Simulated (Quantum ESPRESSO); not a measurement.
# CeBPt3 with and without spin polarisation, part 2 of 2

Wanted: the size of the moments of CeBPt3 in the parallel state.

Quantum ESPRESSO 7.5; PBE with U = 6 eV on Ce f (atomic projectors); plane waves with SSSP 1.3 efficiency PBE potentials, no spin-orbit coupling.

So far, absolute magnetization (μB): step 2 (run 1 (ferro +)) 1.05.

## 3. Start 2: no spin polarisation

pw.in

```
&CONTROL
  calculation = 'scf'
  prefix = 'pwscf'
  outdir = './tmp'
  pseudo_dir = './pseudo'
  disk_io = 'nowf'
/
&SYSTEM
  ibrav = 0
  celldm(1) = 8
  nat = 5
  ntyp = 3
  ecutwfc = 50
  ecutrho = 400
  nbnd = 42
  occupations = 'smearing'
  smearing = 'fd'
  degauss = 0.00734986
/
&ELECTRONS
  conv_thr = 1d-08
  electron_maxstep = 150
  mixing_beta = 0.3
/
ATOMIC_SPECIES
Ce    140.1160 Ce.paw.z_12.atompaw.wentzcovitch.v1.2.upf
B      10.8100 b_pbe_v1.4.uspp.F.UPF
Pt    195.0840 pt_pbe_v1.4.uspp.F.UPF
CELL_PARAMETERS alat
   0.9458858765778    0.0000000000000    0.0000000000000
   0.0000000000000    0.9458858765778    0.0000000000000
   0.0000000000000    0.0000000000000    1.1989060317193
ATOMIC_POSITIONS crystal
Ce      0.0000000000    0.0000000000    0.0000000000
B       0.5000000000    0.5000000000    0.6800000000
Pt      0.5000000000    0.5000000000    0.1201000000
Pt      0.0000000000    0.5000000000    0.5209000000
Pt      0.5000000000    0.0000000000    0.5209000000
K_POINTS automatic
8 8 8 0 0 0
HUBBARD {atomic}
U Ce-4f 6.0000
```

The run is started by

```
$ OMP_NUM_THREADS=1 mpirun -n 4 pw.x -nk 4 -in pw.in > pw.out
```

Log:

```text
[banner, memory and clock lines left out]
Program PWSCF v.7.5 starts

     file Ce.paw.z_12.atompaw.wentzcovitch.v1.2.upf: wavefunction(s)  6S 0P 5D 0D 4F 0F renormalized
     Message from routine setup:
     using ibrav=0 with symmetry is DISCOURAGED, use correct ibrav instead

     bravais-lattice index     =            0
     lattice parameter (alat)  =       8.0000  a.u.
     unit-cell volume          =     549.2026 (a.u.)^3
     number of atoms/cell      =            5
     number of atomic types    =            3
     number of electrons       =        63.00
     number of Kohn-Sham states=           42
     kinetic-energy cutoff     =      50.0000  Ry
     charge density cutoff     =     400.0000  Ry
     scf convergence threshold =      1.0E-08
     mixing beta               =       0.3000
     number of iterations used =            8  plain     mixing
     Exchange-correlation=  SLA  PW   PBX  PBC
                           (   1   4   3   4   0   0   0)
     Hubbard projectors: atomic
     Hubbard parameters of DFT+U (Dudarev formulation) in eV:
     U(Ce-4f) =  6.0000

     Internal variables: lda_plus_u =T, lda_plus_u_kind = 0

     Internal variables: orbital_resolved =F, hub_pot_fix =F, apply_U = F

     celldm(1)=   8.000000  celldm(2)=   0.000000  celldm(3)=   0.000000
     celldm(4)=   0.000000  celldm(5)=   0.000000  celldm(6)=   0.000000

     crystal axes: (cart. coord. in units of alat)
               a(1) = (   0.945886   0.000000   0.000000 )
               a(2) = (   0.000000   0.945886   0.000000 )
               a(3) = (   0.000000   0.000000   1.198906 )

     reciprocal axes: (cart. coord. in units 2 pi/alat)
               b(1) = (  1.057210  0.000000  0.000000 )
               b(2) = (  0.000000  1.057210  0.000000 )
               b(3) = (  0.000000  0.000000  0.834094 )

     PseudoPot. # 1 for Ce read from file:
     Ce.paw.z_12.atompaw.wentzcovitch.v1.2.upf
     Pseudo is Projector augmented-wave + core cor, Zval = 12.0

     PseudoPot. # 2 for B  read from file:
     b_pbe_v1.4.uspp.F.UPF
     Pseudo is Ultrasoft + core correction, Zval =  3.0

     PseudoPot. # 3 for Pt read from file:
     pt_pbe_v1.4.uspp.F.UPF
     Pseudo is Ultrasoft + core correction, Zval = 16.0

     atomic species   valence    mass     pseudopotential
     Ce               12.00   140.11600     Ce( 1.00)
     B                 3.00    10.81000     B ( 1.00)
     Pt               16.00   195.08400     Pt( 1.00)

      8 Sym. Ops. (no inversion) found

   Cartesian axes

     site n.     atom                  positions (alat units)
         1        Ce     tau(   1) = (   0.0000000   0.0000000   0.0000000  )
         2        B      tau(   2) = (   0.4729429   0.4729429   0.8152561  )
         3        Pt     tau(   3) = (   0.4729429   0.4729429   0.1439886  )
         4        Pt     tau(   4) = (   0.0000000   0.4729429   0.6245102  )
         5        Pt     tau(   5) = (   0.4729429   0.0000000   0.6245102  )

     number of k points=    75  Fermi-Dirac smearing, width (Ry)=  0.0073
                       cart. coord. in units 2pi/alat
        k(    1) = (   0.0000000   0.0000000   0.0000000), wk =   0.0039062
        k(    2) = (   0.0000000   0.0000000   0.1042617), wk =   0.0078125
        k(    3) = (   0.0000000   0.0000000   0.2085234), wk =   0.0078125
        k(    4) = (   0.0000000   0.0000000   0.3127851), wk =   0.0078125
        k(    5) = (   0.0000000   0.0000000  -0.4170469), wk =   0.0039062
        [... 70 further k-points ...]

     Dense  grid:    74073 G-vectors     FFT dimensions: (  50,  50,  64)

     Smooth grid:    26215 G-vectors     FFT dimensions: (  36,  36,  45)

     Initial potential from superposition of free atoms

     starting charge      61.4927, renormalised to      63.0000

     negative rho (up, down):  5.652E-01 0.000E+00

     STARTING HUBBARD OCCUPATIONS:

     =================== HUBBARD OCCUPATIONS ===================
     ------------------------ ATOM    1 ------------------------
     Tr[ns(  1)] =   1.00000
     [... lines left out ...]
     Number of occupied Hubbard levels =    1.0000

     Atomic wfc used for Hubbard projectors are NOT orthogonalized

     Starting wfcs are   72 randomized atomic wfcs
     Checking if some PAW data can be deallocated...

     Self-consistent Calculation

     iteration #  1     ecut=    50.00 Ry     beta= 0.30
     Davidson diagonalization with overlap
     ethr =  1.00E-02,  avg # of iterations =  2.0

     =================== HUBBARD OCCUPATIONS ===================
     ------------------------ ATOM    1 ------------------------
     Tr[ns(  1)] =   1.55132
     [... lines left out ...]
     Number of occupied Hubbard levels =    1.5513

     negative rho (up, down):  5.370E-01 0.000E+00

     total energy              =   -1118.47764153 Ry
     estimated scf accuracy    <       7.81912965 Ry

     iteration #  2     ecut=    50.00 Ry     beta= 0.30
     Davidson diagonalization with overlap
     ethr =  1.00E-02,  avg # of iterations =  3.7

     negative rho (up, down):  5.371E-01 0.000E+00

     total energy              =   -1120.43486944 Ry
     estimated scf accuracy    <       2.95145546 Ry

     [... further iterations left out ...]

     iteration # 21     ecut=    50.00 Ry     beta= 0.30
     Davidson diagonalization with overlap
     ethr =  4.08E-10,  avg # of iterations =  2.3

     negative rho (up, down):  5.260E-01 0.000E+00

     total energy              =   -1120.61907785 Ry
     estimated scf accuracy    <       0.00000013 Ry

     iteration # 22     ecut=    50.00 Ry     beta= 0.30
     Davidson diagonalization with overlap
     ethr =  2.06E-10,  avg # of iterations =  2.2

     negative rho (up, down):  5.260E-01 0.000E+00

     End of self-consistent calculation

     =================== HUBBARD OCCUPATIONS ===================
     ------------------------ ATOM    1 ------------------------
     Tr[ns(  1)] =   0.95501
     [... lines left out ...]
     Number of occupied Hubbard levels =    0.9550
     [... lines left out ...]
     the Fermi energy is    19.1238 ev

!    total energy              =   -1120.61907785 Ry
     estimated scf accuracy    <          8.1E-09 Ry
     smearing contrib. (-TS)   =      -0.01303926 Ry
     internal energy E=F+TS    =   -1120.60603859 Ry

     The total energy is F=E-TS. E is the sum of the following terms:
     one-electron contribution =    -122.89802681 Ry
     hartree contribution      =     110.82413325 Ry
     xc contribution           =    -187.52484853 Ry
     ewald contribution        =    -516.43914576 Ry
     Hubbard energy            =       0.17596820 Ry
     one-center paw contrib.   =    -404.74411894 Ry

     convergence has been achieved in  22 iterations
```

Wall time 2.2 min (4 MPI ranks of Arm Neoverse V1, shared host); peak memory 1.2 GiB; 8.7 min of CPU time.

Read from the output:

```yaml
smearing_term_ts: 0.1774 eV
final_state: non-magnetic (no spin polarisation)
```

## 4. The states side by side

An order is kept where moments of 0.15 μB or more survive with the typed signs; meshes match where a doubled cell samples the same k points as the first cell.

Orders:

```csv
start,final state,typed order kept,energy over the lowest (meV a seeded atom),largest site moment (μB),net moment (μB a cell of the first run),mesh matched,CPU time (s)
ferro +,ferromagnetic,yes,0,0.893,0.9502,yes,1381
no spin polarisation,non-magnetic,-,333.9,0,0,yes,521.9
```

## 5. Occupations of the corrected shells in the lowest state

Occupations of the Hubbard shells:

```csv
block,type,shell,spin,electrons,occupation numbers
1,Ce,4f,up,1.031,0.011 0.012 0.014 0.023 0.023 0.474 0.474
1,Ce,4f,down,0.1032,0.011 0.011 0.011 0.012 0.014 0.023 0.023
```

## 6. Summary of results

| Item | Value |
| --- | --- |
| state found | ferromagnetic (from ferro +) |
| largest site moment | 0.893 μB |
| state without moments (under the same U) | 334 meV a seeded atom higher |

What this shows: Under a U the spinless run pays the Hubbard penalty of a partly filled shell, so its energy overstates what forming the moments gains. No opposed start was run, so this says nothing of the order that the crystal takes. Open 4f shells have many stationary orbital fillings, so the state need not be the lowest, and spin-only moments miss the orbital part. Energies are free energies at an electronic temperature of 1160 K, which lowers moments and differences where the moments are itinerant. Degenerate orbitals of a corrected shell are partly filled. Whether a state of lower symmetry lies under this one was not tested; under a U it often does.

[Logs and program files are shortened in this print: banners, set-up blocks, solver, clock and traceback lines can be left out without a mark of their own.]

[Logs are printed without paths, hosts, clocks, repeated set-up lines and the standing remarks that a program may print on its own settings, such as how far it seeks lower states.]

[Hosts, paths, dates, database ids (printed as entryN), source tags and the programs' standing remarks are cut or masked in the printed files.]

[Where a cell is said to come from a database of computed structures, the database is the Materials Project.]
